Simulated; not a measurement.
# Quasiparticle gap of SiC (F-43m)

Aim: the quasiparticle gap of SiC (F-43m), starting from HSE06.

Method: HSE06, then G0W0 on it, plane waves, PAW.

**Experimental background.**

- Gap 2.4 eV: Tauc optical (indirect) gap of annealed polycrystalline 3C-SiC; UV-VIS spectroscopic ellipsometry, Tauc analysis; film (CVD ultrathin polycrystalline film, annealed, about 5 nm grains) (“On-Demand CMOS-Compatible Fabrication of Ultrathin Self-Aligned SiC Nanowire Arrays”, 2018, pmc:6267454).

- Gap 2.39 eV: band gap at cryogenic temperature; bulk crystal (literature value) (quoted in “Silicon carbide diodes for neutron detection”, 2020, arxiv:2009.14696).

This is a report of a sequence of runs, with most program output left out.

In doubt: masses and optical values from hybrid runs of this build are listed as unsure (step 3), which bears on the screening that GW takes from such a start.

### Step 1. The starting structure

The structure is cubic, space group F-43m (No. 216). Conventional cell: a = 4.358 Å, b = 4.358 Å, c = 4.358 Å, α = 90.00°, β = 90.00°, γ = 90.00°. Nearest to Si lie 4 C at 1.89 Å. C has 4 Si at 1.89 Å nearest. Farther neighbours are not listed.

The cell and positions come from the Crystallography Open Database and are kept as given unless a step says otherwise. The default PAW set here is soft_2. Its files were made with PBE.

### Step 2. HSE06 levels on the mesh and at the corners of the zone

The screened hybrid is the usual rung above semilocal functionals: a quarter of exact exchange, cut off beyond a few ångström.

This step: DFT, HSE06, plane waves, PAW.

Contents of input.yaml:

```yaml
crystal:
  lattice:
    - [0.0, 2.179, 2.179]
    - [2.179, 0.0, 2.179]
    - [2.179, 2.179, 0.0]
  atoms:
    - { symbol: Si, position: [0.0, 0.0, 0.0] }
    - { symbol: C, position: [0.25, 0.25, 0.25] }
kpoints:
  mp_grid: { grid: [6, 6, 6] }
  band_path:
    path:
      - [0.0, 0.0, 0.0]
      - [-0.5, -0.5, 0.0]
      - [-0.375, -0.375, 0.25]
      - [-0.375, 0.0, 0.375]
      - [0.0, 0.0, 0.5]
      - [-0.5, -0.25, 0.25]
    npoints: 1
hamiltonian:
  xc: hse06
scf:
  occupations: { method: fixed }
  n_extra_bands: 4
output:
  eigenvalues: true
```

On the command line:

```bash
> dft run input.yaml --threads 2 --pin off --max-ram 92160MiB --backend cuda --events-out ev --progress --plain --runs-dir out --devices 1 --max-vram 13GiB  # rebuilt from the run's record
```

Elapsed: 17 s, on 1 × NVIDIA H100 80GB HBM3 (shared by 6 runs) with 2 threads of AMD EPYC 7R13 (Zen 3), shared host; peak memory 1 GiB.

This step gave:

* gap: 2.228 eV
* valence top at: Γ
* conduction bottom at: X
* least direct gap: 5.721 eV
* exact-exchange fraction: 0.25

The gap is indirect, with the least direct gap 3.49 eV higher.

### Step 3. G0W0 on the 6×6×6 mesh

G0W0 replaces the xc potential by the self-energy, built once from these orbitals. Only a window of levels is corrected, while the sums run over the empty bands that the input names.

This step: G0W0 on HSE06, plane waves, PAW.

input.yaml, the sections that differ from step 2:

```yaml
kpoints:
  mp_grid: { grid: [6, 6, 6] }
scf:
  occupations: { method: fixed }
gw:
  n_empty_bands: 61
  ecut_chi: 120
  qp_bands: [v2, c2]
  qp_kpoints: band_edges
  screening: { model: contour_deformation }
# crystal, hamiltonian: as in step 2
# output: removed
```

It took 18 s on 1 × NVIDIA H100 80GB HBM3 (shared by 6 runs) with 2 threads; peak memory 1.1 GiB.

Numbers from this step:

- bands summed: 65
- RPA ε∞ on this mesh (eigenvalues): 5.828, 5.828, 5.828
- plane waves in the screening matrix: 59
- q-points in the mesh: 216
- G0W0 gap on the mesh: 2.484 eV
- k of the valence top: 0, 0, 0
- k of the conduction bottom: 0, -0.5, -0.5
- starting gap on the mesh: 2.228 eV
- Z at the valence top: 0.8128
- Z at the conduction bottom: 0.8374
- least direct G0W0 gap on the computed points: 6.027 eV

The gap on the mesh goes from 2.23 eV to 2.48 eV, a correction of +0.26 eV. Between the two edge states, bare exchange in place of the xc potential would open the gap by 6.13 eV, and correlation takes back 5.87 eV.

Limits: finite bands, cutoff and mesh. v1 is the top filled band, c1 the lowest empty one. The levels before and after the correction (eV, zero at the valence-band top of each column):

```csv
,conduction bottom,valence top
HSE06,2.23,0.00
G0W0,2.48,0.00
```

```csv
,level,occupation,energy (eV)
HSE06,Γ v2-v1,2,0.000
HSE06,Γ c1,0,7.517
HSE06,Γ c2,0,8.597
HSE06,(0 -0.5 -0.5) v2-v1,2,-3.493
HSE06,(0 -0.5 -0.5) c1,0,2.228
HSE06,(0 -0.5 -0.5) c2,0,5.369
G0W0,Γ v2-v1,2,0.000
G0W0,Γ c1,0,7.826
G0W0,Γ c2,0,8.972
G0W0,(0 -0.5 -0.5) v2-v1,2,-3.544
G0W0,(0 -0.5 -0.5) c1,0,2.484
G0W0,(0 -0.5 -0.5) c2,0,5.689
```

The parts of the quasiparticle energy at the two band edges (eV; QP = start + Σx + Σc − Vxc):

```csv
run,edge,start,Σx,Σc,Vxc,Z,QP
G0W0,valence top,8.88,-18.40,2.02,-16.29,0.81,8.79
G0W0,conduction bottom,11.10,-6.93,-3.85,-10.96,0.84,11.27
```

For a hybrid start, Vxc holds its share of exact exchange.

### Step 4. Summary of results

```
HSE06 gap            : 2.23 eV, indirect
G0W0 gap on the mesh : 2.48 eV, from k = Γ to k = (0.000, -0.500, -0.500)
GW settings          : 6×6×6 mesh, 61 empty bands, screening to 120 eV
known limits         : not at the basis limit
```

The correction moves the gap on the mesh from 2.23 eV to 2.48 eV (+0.26 eV): the valence edge shifts by −0.09 eV and the conduction edge by +0.17 eV on the run's own scale. Z is 0.81 and 0.84 at the edges, as usual for well-defined quasiparticles. Bands and cutoff are finite, so the gap is not at the basis limit. The miss can reach some tenths of an eV and take either sign; the mesh is an error of its own. Against experiment, by G0W0@HSE06: the gap of 2.48 eV lies +0.08 eV from the measured 2.4 eV (indirect, 2018); the gap of 2.48 eV lies +0.09 eV from the measured 2.39 eV (kind not stated, quoted 2020). The calculation has static nuclei and no excitons; a measured gap holds zero-point and thermal motion, which mostly lowers it.

[Paths, hosts, dates, memory and timing lines, banners, echoed tables and standing remarks are left out of the program output.]

[Logs are printed without paths, hosts, clocks, repeated set-up lines and the standing remarks that a program may print on its own settings, such as how far it seeks lower states.]

[Runs of the session that timed out or met a known fault of the program may be left out.]

[Cells called generated may have been cut or substituted from an entry of the Crystallography Open Database or the Materials Project.]

[Hosts, paths, dates, database ids (printed as entryN), source tags and the programs' standing remarks are cut or masked in the printed files.]
